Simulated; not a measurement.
# The substitutional impurity Br_O in SrO (Fm-3m) at charge −1, part 2 of 2

One charge state (−1) of a substitutional impurity in SrO (Fm-3m), run in a cell of 54 host atoms with 1 O taken out and 1 Br put in.

Plane-wave PAW DFT, r2SCAN; relaxation and single points of a defect supercell at fixed charge in a uniform background.

So far: The starting structure; Relaxing the atoms, r2SCAN.

## Step 3: Levels and charges at this geometry

Level of this step: plane-wave PAW DFT, r2SCAN; single point of a charged defect supercell on the structure relaxed with r2SCAN; PAW set soft_1.

Defect states can disperse in a cell of this size, so the energy is taken again at a 2×2×2 shifted mesh, on the relaxed structure. This run also reports how far each state near the gap is spread.

The sampling is now a 2×2×2 shifted mesh.

qm1.point/input.yaml reads:

```yaml
crystal:
  checkpoint: "../qm1.relax.run"
  host: checkpoint
total_charge: -1
basis:
  ecutwfc: 500
  xc_grid: 2
hamiltonian:
  xc: r2scan
  pseudopotentials: { kind: paw, paw: { folder: soft_1 } }
kpoints:
  mp_grid: { grid: [2, 2, 2], shift: [0.5, 0.5, 0.5] }
scf:
  occupations: { method: fermi_dirac, width: 0.01 }
  max_iter: 80
output:
  forces: true
  eigenvalues: true
  charged_corrections:
    epsilon: 3.86
    static_epsilon: 21.43
    defect_position: [0.666667, 0.666667, 0.333333]
  eigenstates: { localisation: true }
  populations: true
  band_densities: [{ bands: [v1, v1] }, { bands: [c1, c1] }]
  write_density: true
  write_potential: true
  volumetric_format: npy
checkpoint:
  read: "../qm1.relax.run"
  write: "../qm1.point.run"
  compress: false
  write_wavefunctions: false
  write_every: 100000
```

Run with:

```
> dft run input.yaml --threads 4 --pin off --max-ram 15073MiB --backend cpu --events-out ev --progress --plain --runs-dir out
```

Numbers of over 12 decimals in the logs are rounded to 6 here.

Output:

```text
[...]
crystal.checkpoint: the structure is that of <dir>, a `relax` run, at its step 7: its result, under r2scan at a charge of -1 e; 54 atoms read, 0 with a starting moment; crystal.structure_sha256 for this input is
[...]
Crystal: 54 atoms, lattice volume = 927.516 Å³
Basis set: ecut = 500 eV, 23505 PW (Γ), exchange–correlation on 160×160×160 points (8 copies of the dense FFT grid, shifted against one another)
Bands: 271, of which v1, the nominal top of the filled ones, is band 217 counted from 1 (216 counted from 0)
Symmetry: 1 space group operations
[...]
k-points: 4 of 8 (time reversal used)
[...]
Stability of the state it starts from, as read at its close in the unpolarized treatment: not read negative (Ritz values of 1 − χ₀K, real part plus size of imaginary part, from 1.0 to 2.1, by its mixing steps under no symmetry)
[...]
SCF iter   7: F=-113641.010896 eV  HF=-113641.010896 eV  |F-HF|=2.14e-8  |Δ(HF+E_count)|=   6.22e-7  Δρ=3.78e-6  dr2=8.05e-8  dr2_τ=1.23e-8  ethr=2.30e-11  ⟨swp⟩=19.5  Hψ=11240  notcnv=0
SCF 1 converged in 7 iterations: F = -113641.010896 eV  dr2 = 8.05e-8
[...]
SCF converged after 7 iterations
Free energy (F): -113641.010896 eV
[...]
Internal energy: -113641.008452 eV  (E = F + TS)
E sigma→0 (E₀):  -113641.009674 eV
Entropy (-TS):   -0.002444 eV (-0.045 meV/atom)
Fermi energy:    11.823920 eV
[...]
--- Forces (eV/Å), atoms counted from 1 ---
  atom   1  Sr     0.04658935    -0.11029244     0.04806863
  atom   2  O     -0.05094850     0.06563380    -0.03784571
  [... 19 atoms left out ...]
  atom  22  O      0.01301791    -0.00935373    -0.00473628
  [... 4 atoms left out ...]
  atom  27  Sr     0.04450981    -0.10716615     0.06355468
  [... 3 atoms left out ...]
  atom  31  Sr    -0.10872937     0.05603224     0.05129597
  [... 1 atom left out ...]
  atom  33  Sr    -0.07382655     0.10792525    -0.04683261
  [... 6 atoms left out ...]
  atom  40  O      0.07200729    -0.05561484    -0.02934136
  [... 2 atoms left out ...]
  atom  43  Sr     0.06781875     0.04965602    -0.11052952
  [... 1 atom left out ...]
  atom  45  Sr    -0.04971348    -0.05599652     0.10950134
  [... 3 atoms left out ...]
  atom  49  Sr     0.10996254    -0.04987938    -0.05890245
  [... 2 atoms left out ...]
  atom  52  Br     0.00264739    -0.00101916    -0.00001648
  [... 1 atom left out ...]
  atom  54  O     -0.03003347     0.06669586    -0.05929121
  max |Σ_I F_I| component: 4.47e-3 eV/Å
--- Charged-cell corrections in eV (Makov–Payne, q = -1.000 e, ε = 3.860 of the electrons, 21.430 with the ions) ---
[...]
E_corr1          = +0.552417  (monopole, q²α_M/2εL)
  F Makov-Payne    = n/a  (the rows are of the electrons' constant alone; dft place-levels tells what screens the charge)
[...]
--- Band table (eV) ---
[...]
[... further k-points left out ...]
--- Löwdin populations: 54 sites ---
  site symbol       q [e]
     0     Sr      8.3295
     1      O      7.3825
  [... 19 atoms left out ...]
    21      O      7.3755
  [... 4 atoms left out ...]
    26     Sr      8.3297
  [... 3 atoms left out ...]
    30     Sr      8.3297
  [... 1 atom left out ...]
    32     Sr      8.3297
  [... 6 atoms left out ...]
    39      O      7.3724
  [... 2 atoms left out ...]
    42     Sr      8.3297
  [... 1 atom left out ...]
    44     Sr      8.3297
  [... 3 atoms left out ...]
    48     Sr      8.3297
  [... 2 atoms left out ...]
    51     Br      7.6229
  [... 1 atom left out ...]
    53      O      7.3725
  spilling = 0.022370 (of n_electrons = 434.000000)
--- Band densities, each state counted as filled ---
  window                                       electrons  max residual (eV)  cut levels
  bands: [v1, v1]                               2.000000             2.9e-9           0
  bands: [c1, c1]                               2.000000             4.7e-4           0
```

Run time: 2 min. Hardware: 4 threads of Arm Neoverse V2, shared host; peak memory 5.6 GiB; 7.4 min of CPU time.

Under r2SCAN at a 2×2×2 shifted mesh the largest force component on this structure is 0.11 eV/Å, so it isn't at rest in these settings.

States next to the filling edge at the first k-point, on the run's own zero (eigenstates.tsv). The participation number counts the atoms that a state is spread over, of 54; bands count from 0.

```tsv
spin	band	energy (eV)	occupation	participation	largest share on	share
both	211	7.531	2.00	19.1	O18	0.08
both	212	7.538	2.00	20.4	O6	0.11
both	213	7.543	2.00	20.9	O6	0.10
both	214	7.614	2.00	20.2	O6	0.07
both	215	7.615	2.00	20.1	O6	0.08
both	216	11.797	1.87	48.1	Sr33	0.03
both	217	11.850	0.13	48.7	Br52	0.03
both	218	11.934	0.00	46.1	Br52	0.05
both	219	12.265	0.00	47.1	Br52	0.03
both	220	12.302	0.00	47.5	Br52	0.03
both	221	12.528	0.00	47.5	Sr7	0.03
```

Under r2SCAN at the first k-point of a 2×2×2 shifted mesh, the highest filled state is spread over 48 of 54 atoms, and the lowest empty one, 0.05 eV above it, is spread over 49 of 54 atoms.

Löwdin populations of the atoms near the centre, and their excess over far atoms of the same element, which can also hold differences between inequivalent host sites (the log counts sites from 0):

```tsv
atom	distance from the centre (Å)	electrons	excess
Br52	0.01	7.623	-
Sr33	2.83	8.330	0.001
Sr49	2.83	8.330	0.001
Sr45	2.83	8.330	0.001
Sr31	2.83	8.330	0.001
Sr27	2.84	8.330	0.001
Sr43	2.84	8.330	0.001
O22	3.65	7.375	-0.002
```

Smooth density of the highest filled band in the ac plane at fractional y = 0.667, through the centre, with atoms of O and Br within 0.45 Å of it.

Values in units of 1e-3 Å⁻³, 13 rows by 16 columns, each cell a mean:
```
1.1 0.9 1.6 1.9 1.0 1.0 0.7 1.4 2.3 1.5 1.6 0.8 1.1 3.1 2.9 1.4
1.2 1.6 2.5 3.2 2.5 1.4 0.9 1.5 2.8 3.1 2.1 1.4 1.4 3.3 5.0 3.0
1.6 2.6 3.1 2.3 1.8 1.6 2.0 2.3 1.8 1.6 1.9 2.6 2.7 2.0 2.0 1.8
0.9 1.6 2.6 1.5 0.8 0.9 0.9 2.1 1.6 0.7 1.3 1.5 2.2 2.0 0.7 0.5
1.3 0.6 1.6 1.6 0.8 1.2 0.5 1.5 2.4 1.1 1.9 1.2 1.0 2.0 1.3 0.9
1.0 0.9 1.4 2.4 1.7 0.9 0.8 1.8 3.8 3.5 1.5 0.7 1.0 2.5 3.0 1.5
1.9 2.6 2.3 1.9 1.8 2.0 3.2 3.4 3.4 4.0 3.2 2.4 2.1 2.0 2.3 2.0
1.1 2.4 3.0 1.4 0.7 0.9 2.2 4.2 3.8 2.7 2.3 2.4 2.7 1.9 0.8 0.9
2.1 1.3 2.4 1.9 1.3 2.4 0.9 1.9 3.1 2.3 0.8 1.3 2.8 2.7 1.1 1.7
0.7 0.8 1.7 2.9 1.8 0.9 0.5 1.1 2.5 2.5 2.1 1.9 2.8 3.7 2.9 1.0
2.1 2.9 2.3 2.2 2.3 1.8 1.9 2.0 2.1 2.2 2.6 3.5 3.4 3.2 3.0 1.9
1.9 4.6 4.3 1.6 0.8 1.1 2.3 3.3 2.0 0.8 1.0 2.2 3.4 2.6 1.2 0.7
1.6 1.7 2.9 1.5 0.5 1.2 0.9 1.9 1.8 0.9 2.0 1.0 1.4 1.8 0.7 0.9
```
Columns run along a (10.9 Å), rows up along c (10.9 Å). Atoms in or near the plane, at fractional coordinates: O at (0.00, 0.00), O at (0.00, 0.33), O at (0.00, 0.67), O at (0.33, 0.00), O at (0.33, 0.33), O at (0.33, 0.67), O at (0.67, 0.00), Br at (0.67, 0.33), O at (0.67, 0.67).

Smooth density of the lowest empty band in the ac plane at fractional y = 0.667, through the centre, with atoms of O and Br within 0.45 Å of it.

Ten steps, logarithmic in the rise over the least value, from '_' (0.37 × 1e-3 Å⁻³) to '@' (8.59 × 1e-3 Å⁻³), each cell a mean:
```
@@@@**==++****==::--##%%##++++******++++**##++::++**####**++**
++**++==++******==----++++==++**####**++====--::++##%%%%%%**++
++====++++********++==========++**######**++--::++##%%%%%%%%**
**++++******************************########**++++**##%%%%%%##
**************++====++**##%%####**====++**########************
--==********++==----==++##%%%%##**==..__--++**######**==--::::
--::==++**++==--==****++++**####**++----++++++**####**====****
%%++--==++**++--==##%%##++==++****==--++####++==++****++==**%%
%%%%++--++****++==**%%%%**--++******====####==--==******==::==
++**++--++######**++==++==--++**##%%##++======--++**####**++--
++++====++##%%%%##**++======++##%%%%%%##**++----==**##%%####++
******++++**########******########%%%%%%##**==--==++########**
****####**++++******++**##%%%%%%##%%%%%%%%##++==--==++********
++**######**==--====--++##%%%%%%%%########**++====------======
++++**####**++__..++++--++##%%%%%%%%##**++==--==++++==----++**
%%**==++####**==--##%%##==++####%%%%##++::::==**####**++==**%%
####----**####**++**####++--++******++--::--==##%%%%%%##**==++
..--::..==**####**++==--------==========********##%%%%%%##**::
==++++++++**######**++====++====----==++##%%%%######%%%%%%##**
**########******##********##****==--==++##%%%%%%%%##########**
**##%%%%%%##**++++++****##%%%%##**==::==**##%%%%%%%%##****++++
++**%%%%%%##++----====++**##%%##**++----==++##%%%%%%**++======
**++**##%%##**--==##**::==**####**++==****====**####**====##%%
@@##++++**##**----%%%%**====++****++==**%%##::::++****++==##@@
```
Columns run along a (10.9 Å), rows up along c (10.9 Å). Atoms in or near the plane, at fractional coordinates: O at (0.00, 0.00), O at (0.00, 0.33), O at (0.00, 0.67), O at (0.33, 0.00), O at (0.33, 0.33), O at (0.33, 0.67), O at (0.67, 0.00), Br at (0.67, 0.33), O at (0.67, 0.67).

Valence density in the ac plane at fractional y = 0.667, through the centre, with atoms of O and Br within 0.45 Å of it. It is the smooth field of the valence electrons, not physical close to the nuclei.

Values in e/Å³, 13 rows by 16 columns, each cell a mean:
```
3.3 0.8 0.1 0.1 0.5 3.1 1.7 0.2 0.1 0.3 2.2 2.5 0.4 0.1 0.1 1.2
0.2 0.2 0.1 0.1 0.1 0.2 0.2 0.1 0.1 0.1 0.1 0.2 0.1 0.1 0.1 0.1
0.1 0.1 0.1 0.1 0.2 0.1 0.1 0.1 0.1 0.2 0.2 0.1 0.1 0.1 0.1 0.2
1.5 0.2 0.1 0.2 1.6 2.4 0.4 0.1 0.1 0.8 2.6 0.8 0.1 0.1 0.4 2.2
4.8 0.9 0.1 0.1 1.2 5.0 1.8 0.2 0.1 0.5 4.0 3.4 0.4 0.1 0.2 2.4
0.6 0.4 0.1 0.1 0.1 0.4 0.5 0.1 0.1 0.1 0.3 0.6 0.2 0.1 0.1 0.2
0.1 0.1 0.1 0.1 0.1 0.1 0.1 0.1 0.1 0.2 0.1 0.1 0.1 0.1 0.1 0.1
0.6 0.1 0.1 0.2 0.9 0.8 0.2 0.1 0.2 0.8 0.9 0.4 0.1 0.1 0.3 1.2
4.8 0.6 0.1 0.2 1.8 5.7 1.5 0.1 0.1 0.8 0.5 0.9 0.4 0.1 0.3 3.4
1.4 0.6 0.1 0.1 0.2 1.3 1.0 0.2 0.1 0.2 0.7 1.0 0.6 0.1 0.1 0.4
0.1 0.1 0.1 0.1 0.1 0.1 0.1 0.1 0.1 0.1 0.1 0.2 0.2 0.1 0.1 0.1
0.2 0.1 0.1 0.1 0.4 0.3 0.1 0.1 0.1 0.3 0.4 0.1 0.1 0.1 0.2 0.4
3.3 0.4 0.1 0.2 1.9 4.3 0.9 0.1 0.1 1.0 4.5 1.8 0.1 0.1 0.4 3.4
```
Columns run along a (10.9 Å), rows up along c (10.9 Å). Atoms in or near the plane, at fractional coordinates: O at (0.00, 0.00), O at (0.00, 0.33), O at (0.00, 0.67), O at (0.33, 0.00), O at (0.33, 0.33), O at (0.33, 0.67), O at (0.67, 0.00), Br at (0.67, 0.33), O at (0.67, 0.67).

From the caveats of place-levels on the r2SCAN run of this state at a 2×2×2 shifted mesh, each cut to its opening words:

- charge −1: it parts from the run at its places by a charge that spreads by about 3.8 Å along one vector (1.5 Å or more is wide), by its potential at epsilon 3.86, taken [...]
- charge −1: a band-filling correction moves a carrier to the host's band edge, which changes its energy by -0.195 eV
- charge −1: its alignment with the host at atomic sites is doubtful: the cell is too small to show whether the defect's potential has decayed: take a larger one
- charge −1: the host's ions (past the first shell or, of a walk that freed a part, those that it held) aren't shown at rest: they stand up to 0.059 Å off their sites, 0.34 [...]

## Step 4: Summary of results

```yaml
charge: −1
total_moment: none, the run has no spin polarisation
energy_gained_in_the_first_finished_relaxation_of_this_state_as_set_up: 3.00 eV, from the randomly displaced start
largest_displacement_from_the_ideal_sites: 0.25 Å
neighbours_of_br52: Sr 2.83, Sr 2.83, Sr 2.83, Sr 2.83, Sr 2.83, Sr 2.83 Å
move_of_br52_off_its_site: 0.00 Å
highest_filled_state_at_the_first_k_point: spread over 48 of 54 atoms
lowest_empty_state_at_the_first_k_point: 0.05 eV above it, spread over 49 of 54 atoms
```

In words: At charge −1 the cell relaxes by 3.00 eV from its start (a figure that depends in part on that start) in its first finished relaxation; after the last one (r2SCAN) atoms stand up to 0.25 Å from the ideal sites; at the first k-point the highest filled state is spread over 48 of 54 atoms and the lowest empty one lies 0.05 eV above it. place-levels (r2SCAN) holds charge −1 at 0 μB (lowest) and 2 μB (0.35 eV over the lowest), and puts (0/−1) at 3.86 eV (with band filling) above the valence top, with a gap of 3.80 eV. The energy fell by 2.995 eV from the randomly displaced start; against the sites as typed, Sr33 ends farthest off, by 0.25 Å, once the mean shift is taken out. Against a neutral run at the same places, place-levels reads the difference in charge as wide (3.84 Å where it is widest against the cell, wide from 1.55 Å); the carrier so read can be that of either run. Under r2SCAN at a 2×2×2 shifted mesh, the place-levels run that reads this state adds a band-filling term of -0.19 eV, which it does where it finds carriers beyond a band edge of the host. Limits: r2SCAN makes the gap too small and tends to spread out bound carriers; force components of up to 0.11 eV/Å remain in a run at the final settings.

[Logs are printed without paths, hosts, clocks, repeated set-up lines and the standing remarks that a program may print on its own settings, such as how far it seeks lower states.]

[Hosts, paths, dates, database ids (printed as entryN), source tags and the programs' standing remarks are cut or masked in the printed files.]

[A defect's name tells the site on which it was built; relaxed atoms can leave that site.]

[For some hosts the program warned that the k-mesh of the response run may be too coarse for force constants and the static dielectric constant; such warnings are not shown here.]
